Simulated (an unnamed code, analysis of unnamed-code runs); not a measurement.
# O_i (8-fold void) in SiO2 (P3_221), charge −2, part 2 of 2

One charge state (−2) of a self-interstitial in SiO2 (P3_221), run in a cell of 72 host atoms with 1 O put in.

unnamed code; plane-wave PAW DFT, PBE; relaxation and single points of a defect supercell at fixed charge in a uniform background.

So far. Step 2 (Relaxation, PBE): Among the atoms that came to bonding distance: Si10–O73 1.85 Å (from 2.83); Si11–O73 1.72 Å (from 2.49).

## (3) Single point

Level of this step: plane-wave PAW DFT, PBE; single point of a charged defect supercell on the structure relaxed with PBE; PAW set soft_1 (unnamed code).

This run also reports how far each state near the gap is spread, and the spin density at the nuclei.

Input file qm2_M2.point/input.yaml:

```yaml
crystal:
  checkpoint: "../qm2_M2.relax_smeared.run"
  host: checkpoint
total_charge: -2
basis:
  ecutwfc: 420
  xc_grid: 2
hamiltonian:
  xc: pbe
  pseudopotentials: { kind: paw, paw: { folder: soft_1 } }
kpoints:
  mp_grid: { grid: [1, 1, 1] }
magnetization:
  spin_polarized: true
  initial_magnetization: 2
  spin_locking: { lock_magnetization: hard }
scf:
  occupations: { method: fermi_dirac, width: 0.01 }
  max_iter: 80
output:
  forces: true
  eigenvalues: true
  charged_corrections:
    epsilon: [2.49, 2.49, 2.52]
    static_epsilon: [4.63, 4.63, 4.85]
    defect_position: [1.0, 0.173757, 0.416667]
  eigenstates: { localisation: true }
  populations: true
  efg: {}
  band_densities: [{ bands: [v1, v1] }, { bands: [c1, c1] }]
  write_density: true
  write_potential: true
  volumetric_format: npy
checkpoint:
  read: "../qm2_M2.relax_smeared.run"
  write: "../qm2_M2.point.run"
  compress: false
  write_wavefunctions: false
  write_every: 100000
```

Launch:

```
> dft run input.yaml --threads 4 --pin off --max-ram 7536MiB --backend cpu --events-out ev --progress --plain --runs-dir out
```

Numbers of over 12 decimals in the logs are rounded to 6 here.

What it wrote:

```text
[...]
crystal.checkpoint: the structure is that of <dir>, a `relax` run, at its step 24: its result, under pbe at a charge of -2 e; 73 atoms read, 0 with a starting moment; crystal.structure_sha256 for this input is
[...]
Crystal: 73 atoms, lattice volume = 962.197 Å³
Basis set: ecut = 420 eV, 18793 PW (Γ), exchange–correlation on 144×144×150 points (8 copies of the dense FFT grid, shifted against one another)
Bands: 270, of which v1, the nominal top of the filled ones, is band 196 counted from 1 (195 counted from 0)
Symmetry: 1 space group operations
[...]
k-points: 1
[...]
Stability of the state it starts from, as read at its close in the collinear treatment: not read negative (Ritz values of 1 − χ₀K, real part plus size of imaginary part, from 0.96 to 1.3, by its mixing steps under no symmetry); [...]
Starting moments: Σ|m| = 2 μB on 73 of 73 sites; this step starts from the density that it was given
[...]
SCF iter   1: F=—  HF=-43128.766078 eV  |F-HF|=—  |Δ(HF+E_count)|=         —  Δρ=7.40e-7 (↑7.10e-7 ↓7.40e-7)  dr2=1.56e-8  dr2_m=3.50e-10  M=2.000 μB ∫|m|=2.077 μB  β_m=0.30  ethr=1.26e-11  ⟨swp⟩=5.0  Hψ=1321  notcnv=0
[...]
SCF iter   2: F=-43128.766078 eV  HF=-43128.766078 eV  |F-HF|=2.63e-9  |Δ(HF+E_count)|=  3.27e-10  Δρ=4.57e-7 (↑4.30e-7 ↓4.57e-7)  dr2=6.06e-9  dr2_m=2.01e-10  M=2.000 μB ∫|m|=2.077 μB  ethr=3.98e-12  ⟨swp⟩=7.5  Hψ=2687  notcnv=0
SCF 1 converged in 2 iterations: F = -43128.766078 eV  dr2 = 6.06e-9
[...]
SCF converged after 2 iterations
[...]
Magnetization: 2.0000 μB (197.0000 up, 195.0000 down)
Absolute magnetization: 2.0782 μB (∫|ρ↑−ρ↓|, with the PAW one-centre terms)
[...]
Per-site moments (μB) at R_I (Å): [(0.00269595, 0.670751), (0.00261497, 0.670204), (0.00199194, 0.659657), [... 70 left out ...]
Free energy (F): -43128.766078 eV
[...]
Internal energy: -43128.766078 eV  (E = F + TS)
E sigma→0 (E₀):  -43128.766078 eV
Fermi energy:    6.099967 (↑ 8.595898, ↓ 3.625109) eV
[...]
--- Forces (eV/Å), atoms counted from 1 ---
  atom   1  Si     0.00001076     0.00004173    -0.00027286
  atom   2  Si     0.00106323    -0.00103407     0.00082796
  [... 1 atom left out ...]
  atom   4  O      0.00031673     0.00078041     0.00048741
  atom   5  O     -0.00038695    -0.00200046    -0.00001147
  [... 1 atom left out ...]
  atom   7  O     -0.00054339     0.00108557     0.00270779
  [... 3 atoms left out ...]
  atom  11  Si    -0.00306295     0.00274571    -0.00190566
  [... 27 atoms left out ...]
  atom  39  Si     0.00020311     0.00018205     0.00032140
  [... 3 atoms left out ...]
  atom  43  O      0.00033837    -0.00098589    -0.00043358
  [... 1 atom left out ...]
  atom  45  O     -0.00026191    -0.00047652     0.00071633
  [... 7 atoms left out ...]
  atom  53  O      0.00197875    -0.00073550     0.00075881
  [... 5 atoms left out ...]
  atom  59  O     -0.00016728     0.00093911     0.00003654
  [... 13 atoms left out ...]
  atom  73  O     -0.00063869    -0.00419217     0.00049236
  max |Σ_I F_I| component: 1.17e-5 eV/Å
--- PAW observables at the nuclei: V_zz in 10²¹ V/m², potentials from the cell's mean, atoms counted from 1 ---
  [... 6 lines on atoms farther from the defect left out ...]
  atom   4  O  V_zz =    +9.953809   η = 0.1946   by run symmetry: allowed
            electrostatic potential = -618.813672 V   contact ρ = 2157.751084 e/Å³   contact ρ_s (e/Å³): all electrons +0.502793, valence +0.493841
  atom   5  O  V_zz =   +10.074933   η = 0.2879   by run symmetry: allowed
[...]
atom   7  O  V_zz =    +9.327774   η = 0.3658   by run symmetry: allowed
[...]
atom  11  Si V_zz =    -1.173617   η = 0.9196   by run symmetry: allowed
[...]
atom  39  Si V_zz =    +1.143999   η = 0.6073   by run symmetry: allowed
[...]
atom  43  O  V_zz =    +9.998007   η = 0.1684   by run symmetry: allowed
[...]
atom  45  O  V_zz =   +10.004154   η = 0.1646   by run symmetry: allowed
[...]
atom  53  O  V_zz =   +10.349047   η = 0.3493   by run symmetry: allowed
[...]
atom  59  O  V_zz =   +10.217602   η = 0.0617   by run symmetry: allowed
[...]
atom  73  O  V_zz =   -11.279837   η = 0.8919   by run symmetry: allowed
[...]
F Makov-Payne    = n/a  (the rows are of the electrons' constant alone; dft place-levels tells what screens the charge)
[...]
--- Band table (eV) ---
[...]
--- Löwdin populations: 73 sites ---
  site symbol       q [e]    m [muB]
     0     Si      2.3074     0.0281
     1     Si      2.3086     0.0275
  [... 1 atom left out ...]
     3      O      6.7629     0.0042
     4      O      6.7645     0.0017
  [... 1 atom left out ...]
     6      O      6.7686     0.0097
  [... 3 atoms left out ...]
    10     Si      2.3608    -0.0023
  [... 27 atoms left out ...]
    38     Si      2.3059     0.0270
  [... 3 atoms left out ...]
    42      O      6.7658     0.0042
  [... 1 atom left out ...]
    44      O      6.7625     0.0050
  [... 7 atoms left out ...]
    52      O      6.7620     0.0027
  [... 5 atoms left out ...]
    58      O      6.7560     0.0110
  [... 13 atoms left out ...]
    72      O      6.5662     0.5341
  spilling = 0.013897 (of n_electrons = 392.000000)
--- Band densities, each state counted as filled ---
  window                                       electrons  max residual (eV)  cut levels
  bands: [v1, v1]                    1.000000 + 1.000000             1.2e-5           0
  bands: [c1, c1]                    1.000000 + 1.000000             1.0e-5           0
```

Wall time 21 s (4 threads of Arm Neoverse V1, shared host); peak memory 1.6 GiB; 75 s of CPU time.

States next to the filling edge at the first k-point, on the run's own zero (eigenstates.tsv). The participation number counts the atoms that a state is spread over, of 73; bands count from 0.

```
spin  band  energy (eV)  occupation  participation  largest share on  share
down   189        2.043        1.00           23.6               O34   0.11
down   190        2.069        1.00           16.7               O17   0.16
down   191        2.206        1.00           16.5                O7   0.14
down   192        2.372        1.00            6.8               O13   0.32
down   193        2.477        1.00            7.7                O7   0.25
down   194        2.721        1.00            3.3               O73   0.45
down   195        4.529        0.00            2.4               O73   0.47
down   196        7.710        0.00           68.9               O60   0.02
down   197        9.560        0.00           55.1               O33   0.04
down   198        9.622        0.00           59.2               O61   0.03
down   199        9.829        0.00           51.7               O40   0.04
  up   191        2.169        1.00           13.8                O7   0.18
  up   192        2.325        1.00            5.8               O13   0.37
  up   193        2.358        1.00            8.9                O7   0.19
  up   194        2.467        1.00            5.9               O73   0.32
  up   195        2.910        1.00            2.9               O73   0.42
  up   196        7.671        1.00           69.1               O60   0.02
  up   197        9.521        0.00           55.7               O33   0.04
  up   198        9.583        0.00           59.2               O61   0.03
  up   199        9.788        0.00           52.2               O40   0.04
  up   200        9.846        0.00           49.0               O22   0.04
  up   201        9.873        0.00           53.0               O70   0.04
```

Under PBE at the zone centre alone, the highest filled state is spin up, spread over 69 of 73 atoms, and the lowest empty one, 3.14 eV below it, is spin down, spread over 2 of 73 atoms.

Löwdin populations of the atoms near the centre, and their excess over far atoms of the same element, which can also hold differences between inequivalent host sites (the log counts sites from 0):

| atom | distance from the centre (Å) | electrons | excess |
| --- | --- | --- | --- |
| O73 | 1.63 | 6.566 | -0.197 |
| O45 | 2.36 | 6.762 | -0.001 |
| O53 | 2.39 | 6.762 | -0.001 |
| Si11 | 2.40 | 2.361 | 0.051 |
| O4 | 2.41 | 6.763 | 0.000 |
| O7 | 2.46 | 6.769 | 0.006 |
| O59 | 2.50 | 6.756 | -0.007 |
| Si39 | 2.52 | 2.306 | -0.004 |

The largest moments in the atoms' spheres: O73 0.42, O15 0.38, O36 0.02, O59 0.01, O13 0.01, O7 0.01 μB.

Isotropic hyperfine couplings from the contact spin densities (Fermi contact term with core polarisation, no dipolar part), the largest:

```csv
atom,isotope,distance from the centre (Å),contact spin density (e/Å³),A (MHz)
Si56,29Si,5.87,0.494,-32.5
Si66,29Si,6.88,0.472,-31.1
Si55,29Si,5.49,0.469,-30.9
Si1,29Si,2.85,0.460,-30.3
Si37,29Si,5.49,0.456,-30.0
Si12,29Si,5.81,0.455,-30.0
Si57,29Si,5.16,0.453,-29.9
Si19,29Si,5.15,0.451,-29.7
Si65,29Si,3.83,0.450,-29.6
Si28,29Si,5.15,0.450,-29.6
```

Spin density in the ac plane at fractional y = 0.174, through the centre, with atoms of O within 0.45 Å of it.

Ten even steps from '_' (-0.01 e/Å³) to '@' (0.59 e/Å³), each cell a mean:
```
________________________________________________________
________________________________________________________
________________________________________________________
________________________________________________________
________________________________________________________
________________________________________________________
________________________________________________________
________________________________________________________
________________________________________________________
__..==::________________________________________________
__::@@##..______________________________________________
__....__________________________________________________
________________________________________________________
________________________________________________________
________________________________________________________
________________________________________________________
________________________________________________________
________________________________________________________
________________________________________________________
________________________________________________________
________________________________________________________
________________________________________________________
________________________________________________________
________________________________________________________
```
Columns run along a (10.0 Å), rows up along c (11.0 Å). Atoms in or near the plane, at fractional coordinates: O at (0.12, 0.10), O at (0.23, 0.38), O at (0.20, 0.90), O at (0.62, 0.09), O at (0.71, 0.40), O at (0.64, 0.61), O at (0.72, 0.89), O at (0.06, 0.54).

Valence density in the ac plane at fractional y = 0.174, through the centre, with atoms of O within 0.45 Å of it. It is the smooth field of the valence electrons, not physical close to the nuclei.

Values in e/Å³, 13 rows by 16 columns, each cell a mean:
```
0.0 0.1 0.4 1.3 0.9 0.2 0.0 0.0 0.0 0.1 0.3 1.2 1.0 0.2 0.0 0.0
0.0 0.0 0.4 2.3 1.5 0.2 0.0 0.0 0.0 0.0 0.4 2.6 2.2 0.3 0.1 0.0
0.1 0.0 0.1 0.2 0.2 0.1 0.2 0.2 0.1 0.0 0.1 0.3 0.3 0.1 0.2 0.2
0.3 0.1 0.1 0.0 0.0 0.1 0.6 0.7 0.2 0.1 0.1 0.0 0.0 0.1 0.6 0.9
0.4 0.4 0.2 0.1 0.1 0.1 0.4 0.3 0.5 2.0 2.2 0.3 0.1 0.1 0.3 0.4
1.4 3.0 1.0 0.2 0.2 0.4 0.5 0.2 0.3 1.8 2.2 0.4 0.2 0.2 0.2 0.2
0.7 1.8 0.8 0.4 0.3 0.3 0.2 0.1 0.0 0.1 0.3 0.6 0.5 0.2 0.1 0.1
0.0 0.1 0.4 2.4 2.3 0.3 0.0 0.0 0.0 0.0 0.4 2.3 1.9 0.3 0.0 0.0
0.0 0.0 0.3 2.3 2.3 0.3 0.1 0.0 0.0 0.0 0.1 0.7 0.6 0.1 0.1 0.1
0.1 0.0 0.0 0.1 0.1 0.1 0.3 0.3 0.1 0.0 0.0 0.0 0.1 0.2 0.5 0.5
0.3 0.5 0.3 0.1 0.0 0.1 0.5 0.5 0.3 0.4 0.3 0.1 0.0 0.2 0.6 0.5
0.7 3.7 2.6 0.3 0.1 0.2 0.3 0.2 0.8 4.1 3.0 0.3 0.1 0.2 0.2 0.2
0.2 1.0 0.9 0.3 0.2 0.2 0.2 0.1 0.3 1.4 1.2 0.3 0.2 0.2 0.1 0.1
```
Columns run along a (10.0 Å), rows up along c (11.0 Å). Atoms in or near the plane, at fractional coordinates: O at (0.12, 0.10), O at (0.23, 0.38), O at (0.20, 0.90), O at (0.62, 0.09), O at (0.71, 0.40), O at (0.64, 0.61), O at (0.72, 0.89), O at (0.06, 0.54).

Electrostatic potential energy in the ac plane at fractional y = 0.174, through the centre, with atoms of O within 0.45 Å of it. With pseudopotentials it is smooth inside the atoms' cores, unlike the true potential.

Ten even steps from '0' (-31 eV) to '9' (10 eV), each cell a mean:
```
9998743579999999987435799999
9999841379999999998512799999
9999830179999999998400599999
9999986799999999999744899999
9999999999999999999999999999
8999999999988889999999999888
5789999999875457999999999865
1479999999850015889999999740
1578999999851015313899999741
6546888899876567101688999876
7101655688898889745666899998
8312521478999999987534789999
9988633589999999997645789999
9999863479999999998511799999
9999930049999999999511799999
9999961159999999999978999999
9999998899999999999999999999
8999999999988889999999999888
5799999999874357899999998644
2689999999740015899999998400
3522599999840015326999998510
7400288899875454001788998766
9843566789988887213667899988
9998743578999999876435789999
```
Columns run along a (10.0 Å; values clipped at the 3rd and 97th percentile), rows up along c (11.0 Å). Atoms in or near the plane, at fractional coordinates: O at (0.12, 0.10), O at (0.23, 0.38), O at (0.20, 0.90), O at (0.62, 0.09), O at (0.71, 0.40), O at (0.64, 0.61), O at (0.72, 0.89), O at (0.06, 0.54).

## (4) Results

* charge: −2
* total moment: 2.00 μB, locked in the input
* energy over the lowest state of this charge, uncorrected: 3.04 eV
* energy gained in the first finished relaxation of this state as set up: 5.80 eV, from the start as set up
* largest displacement from the places given at the start: 1.63 Å
* neighbours of O73: Si 1.72, Si 1.85, O 2.02, O 2.45, O 2.56, O 2.58 Å
* highest filled state at the first k-point: spin up, spread over 69 of 73 atoms
* lowest empty state at the first k-point: 3.14 eV below it, spin down, spread over 2 of 73 atoms
* largest contact hyperfine coupling: -33 MHz (29Si, Si56)

At charge −2 the cell relaxes by 5.80 eV from its start (a figure that depends in part on that start) in its first finished relaxation; after the last one (PBE) atoms stand up to 1.63 Å from the places given at the start; at the first k-point the highest filled state is spread over 69 of 73 atoms and the lowest empty one lies 3.14 eV below it. Another run of this charge, with another spin or start, lies 3.04 eV lower under PBE at the zone centre alone, so this is not the ground state. The energy fell by 5.800 eV from the randomly displaced start; against the sites as typed, O73 ends farthest off, by 1.63 Å, once the mean shift is taken out. O73 ends 1.63 Å from where it was put, so the defect's name tells the start alone. Limits: sampling at the zone centre alone can move energies of charged and open-shell states by tenths of an eV or more in cells of this size; PBE makes the gap too small and tends to spread out bound carriers.

[Logs are printed without paths, hosts, clocks, repeated set-up lines and the standing remarks that a program may print on its own settings, such as how far it seeks lower states.]

[Hosts, paths, dates, database ids (printed as entryN), source tags and the programs' standing remarks are cut or masked in the printed files.]

[A defect's name tells the site on which it was built; relaxed atoms can leave that site.]

[For some hosts the program warned that the k-mesh of the response run may be too coarse for force constants and the static dielectric constant; such warnings are not shown here.]
